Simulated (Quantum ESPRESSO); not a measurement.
# TiSe2 (P-3m1): phonons by level of theory, part 2 of 2

How much do the vibrations of TiSe2 (P-3m1) move from one level of theory to another?

Quantum ESPRESSO 7.5; DFT LDA, scalar-relativistic, plane waves, GBRV ultrasoft pseudopotentials.

So far, frequency from linear response (cm⁻¹): step 11 (a frozen mode, PBE, GBRV ultrasoft) 286; step 12 (mode 4) 133.

### 13. Relaxing the cell and atoms, PBEsol, GBRV ultrasoft (continued)

Relaxation path:

```csv
step,energy less that of the first step (eV),largest force (eV/Å),pressure (GPa),volume (Å³)
1,0.0000,0.1810,2.69,59.27
2,-0.0103,0.0105,1.11,60.08
3,-0.0127,0.1074,0.20,60.67
4,-0.0134,0.1132,-0.01,60.89
5,-0.0140,0.1040,-0.08,61.04
6,-0.0148,0.0832,-0.11,61.22
7,-0.0155,0.0480,-0.11,61.44
8,-0.0160,0.0017,-0.05,61.72
9,-0.0162,0.0109,-0.02,61.78
10,-0.0163,0.0153,0.01,61.82
11,-0.0165,0.0114,0.03,61.86
12,-0.0165,0.0041,0.02,61.86
13,-0.0165,0.0010,0.01,61.86
14,-0.0165,0.0000,0.00,61.86
15,-0.0166,0.0001,0.00,61.86
```

```csv
"conventional cell, symmetrised",before,after,change
a (Å),3.441,3.476,+1.0 %
b (Å),3.441,3.476,+1.0 %
c (Å),5.778,5.911,+2.3 %
volume (Å³/atom),19.76,20.62,+4.4 %
```

The atoms that moved most (Å, as changes of fractional coordinates times the final cell):

```csv
atom,dx,dy,dz,length
Se2,0.000,0.000,-0.027,0.027
Se3,0.000,0.000,0.027,0.027
```

The relaxed structure:

```
Ti Se
1.0
     3.47617    0.00000    0.00000
    -1.73808    3.01045    0.00000
     0.00000    0.00000    5.91080
Ti Se
1 2
Direct
  0.00000 0.00000 0.00000
  0.33333 0.66667 0.26128
  0.66667 0.33333 0.73872
```

Numbers from this step:

| Item | Value |
| --- | --- |
| volume per atom | 20.62 Å³ |
| pressure | 0.001 GPa |

The volume changes by +4.4 % from the cell with which this run began.

### 14. Ground state, PBEsol, GBRV ultrasoft

Contents of scf.in:

```
 &control
    calculation='scf',
    prefix='x',
    outdir='./tmp',
    pseudo_dir='./pseudo',
    tprnfor=.true.,
    tstress=.true.,
 /
 &system
    ibrav=4,
    celldm(1)=6.56900266,
    celldm(3)=1.70037842,
    nat=3,
    ntyp=2,
    ecutwfc=40.0,
    ecutrho=240.0,
    occupations='smearing',
    smearing='mv',
    degauss=0.02,
 /
 &electrons
    conv_thr=1.0d-12,
    mixing_beta=0.7,
    electron_maxstep=100,
 /
ATOMIC_SPECIES
 Ti     47.8670  Ti.upf
 Se     78.9710  Se.upf
ATOMIC_POSITIONS crystal
 Ti     0.000000000   0.000000000   0.000000000
 Se     0.333333333   0.666666667   0.261280730
 Se     0.666666667   0.333333333   0.738719270
K_POINTS automatic
 9 9 4 0 0 0
```

The run is started by

```
$ OMP_NUM_THREADS=1 mpirun -n 4 pw.x -nk 4 -in scf.in > scf.out
```

Run time: 11 s. Hardware: 4 MPI ranks of Arm Neoverse V2, shared host; 44 s of CPU time.

Numbers from this step:

```yaml
pressure: -0.03 GPa
```

### 15. Zone-centre response, PBEsol, GBRV ultrasoft

It starts from a fresh copy of the ground state of step 14.

Contents of ph.in:

```
phonons
 &inputph
    prefix='x',
    outdir='./tmp',
    fildyn='g.dyn',
    tr2_ph=1.0d-18,
    alpha_mix(1)=0.4,
    nmix_ph=8,
 /
0.000000000000 0.000000000000 0.000000000000
```

The run is started by

```
$ OMP_NUM_THREADS=1 mpirun -n 4 ph.x -nk 4 -in ph.in > ph.out
```

It took 3.5 min on 4 MPI ranks; 14 min of CPU time.

Read from the output:

```yaml
largest_acoustic_frequency_at_the_zone_centre_before_the_sum_rule: -10.24 cm⁻¹
highest_optical_zone_centre_mode_no_lo_to_term: 314.9 cm⁻¹
lowest_optical_zone_centre_mode: 140.0 cm⁻¹
```

The acoustic modes at Γ come out as far as 10.2 cm⁻¹ from zero, where they should vanish, a sizeable error of basis and grid or of the response kernel of this functional.

### 16. Modes with the sum rule, PBEsol, GBRV ultrasoft

Contents of dynmat.in:

```
 &input
    fildyn='g.dyn',
    asr='crystal',
    fileig='dynmat.eig',
 /
```

The run is started by

```
$ dynmat.x -in dynmat.in > dynmat.out
```

The job ended after 0.47 s (1 thread).

This step gave:

| Property | Result |
| --- | --- |
| highest optical zone-centre mode (no LO-TO term) | 315.0 cm⁻¹ |

Unit eigenvectors of the mass-weighted matrix after the sum rule; no LO-TO term. Modes at Γ, with each element's share of the kinetic energy:

```csv
mode,frequency (cm⁻¹),symmetry,Ti %,Se %
1,0.0,acoustic,23,77
2,0.0,acoustic,23,77
3,0.0,acoustic,23,77
4,140.0,Eg,0,100
5,140.0,Eg,0,100
6,180.2,Eu,77,23
7,180.2,Eu,77,23
8,199.2,A1g,0,100
9,315.0,A2u,77,23
```

With PBEsol and GBRV ultrasoft the highest optical mode lies at 315 cm⁻¹, -2.8 % from the first level, in a cell 4.4 % larger.

### 17. Check by a frozen phonon, PBEsol, GBRV ultrasoft

Contents of frozen.in:

```
 &control
    calculation='scf',
    prefix='x',
    outdir='./tmp',
    pseudo_dir='./pseudo',
    tprnfor=.true.,
 /
 &system
    ibrav=4,
    celldm(1)=6.56900266,
    celldm(3)=1.70037842,
    nat=3,
    ntyp=2,
    ecutwfc=40.0,
    ecutrho=240.0,
    occupations='smearing',
    smearing='mv',
    degauss=0.02,
 /
 &electrons
    conv_thr=1.0d-11,
    mixing_beta=0.7,
    electron_maxstep=100,
 /
ATOMIC_SPECIES
 Ti     47.8670  Ti.upf
 Se     78.9710  Se.upf
ATOMIC_POSITIONS crystal
 Ti     0.000000000   0.000000000   0.002537728
 Se     0.333333333   0.666666667   0.260511636
 Se     0.666666667   0.333333333   0.737950175
K_POINTS automatic
 9 9 4 0 0 0
```

The run is started by

```
$ OMP_NUM_THREADS=1 mpirun -n 4 pw.x -nk 4 -in frozen.in > frozen.out
```

The job ended after 10 s (4 MPI ranks; 41 s of CPU time).

Numbers from this step:

| Property | Result |
| --- | --- |
| frequency from the forces | 315.3 cm⁻¹ |
| frequency from linear response | 315 cm⁻¹ |

The forces give 315.3 cm⁻¹ against 315.0 cm⁻¹ from linear response after the sum rule.

### 18. A frozen mode, PBEsol, GBRV ultrasoft

frozen.in, as its differences from that of step 17:

```diff
@@ -28,5 +28,5 @@
 ATOMIC_POSITIONS crystal
- Ti     0.000000000   0.000000000   0.002537728
- Se     0.333333333   0.666666667   0.260511636
- Se     0.666666667   0.333333333   0.737950175
+ Ti     0.000000000   0.000000000   0.000000000
+ Se     0.336504199   0.671649313   0.261280730
+ Se     0.663495801   0.328350687   0.738719270
 K_POINTS automatic
```

Wall time 33 s (4 MPI ranks); 2.2 min of CPU time.

Numbers from this step:

```
frequency from the forces      : 139.2 cm⁻¹
frequency from linear response : 140 cm⁻¹
```

The forces give 139.2 cm⁻¹ against 140.0 cm⁻¹ from linear response after the sum rule.

### 19. The ladder

Crystal sum rule. Levels:

```csv
functional,potentials,ecutwfc (Ry),k mesh,volume (Å³/atom),pressure (GPa),gap (eV),optical mode 1 (cm⁻¹),optical mode 2 (cm⁻¹),optical mode 3 (cm⁻¹),optical mode 4 (cm⁻¹),optical mode 5 (cm⁻¹),optical mode 6 (cm⁻¹),mean ε∞,CPU time (s)
LDA,GBRV ultrasoft,40,9x9x4,19.75,-0.04,0,144.1,144.1,193.9,193.9,205.7,324,–,863.9
PBE,GBRV ultrasoft,40,9x9x4,24.44,-0.01,0,133.1,133.1,142.1,142.1,188,285.5,–,1092
PBEsol,GBRV ultrasoft,40,9x9x4,20.62,-0.03,0,140,140,180.2,180.2,199.2,315,–,893.6
```

### 20. Summary of results

```json
{"space group after relaxation": "P-3m1", "volume per atom": "19.8 Å³", "highest optical zone-centre mode (no LO-TO term)": "324.0 cm⁻¹", "lowest optical zone-centre mode": "144.1 cm⁻¹", "imaginary optical modes at the zone centre, first level (no q mesh in this session)": "none", "highest listed optical mode, LDA with GBRV ultrasoft": "324.0 cm⁻¹", "highest listed optical mode, PBE with GBRV ultrasoft": "285.5 cm⁻¹", "highest listed optical mode, PBEsol with GBRV ultrasoft": "315.0 cm⁻¹"}
```

Counted from their means, the levels span 21.7 % in volume and 12.5 % in the highest listed mode. Levels with a larger cell give a softer mode. At the LDA level the optical modes of TiSe2 (P-3m1) at the zone centre run from 144 to 324 cm⁻¹. Of the 6 optical modes, 3 are Raman active alone and 3 are infrared active alone; inversion symmetry keeps the two sets apart. These are harmonic frequencies at zero temperature: anharmonic shifts and linewidths and thermal expansion are left out. In a metal the frequencies hang on the k mesh and the smearing, most of all near Kohn anomalies.

[Host names and launcher messages were left out of these logs when they were recorded.]

[Logs are printed without paths, hosts, clocks, repeated set-up lines and the standing remarks that a program may print on its own settings, such as how far it seeks lower states.]

[Hosts, paths, dates, database ids (printed as entryN), source tags and the programs' standing remarks are cut or masked in the printed files.]
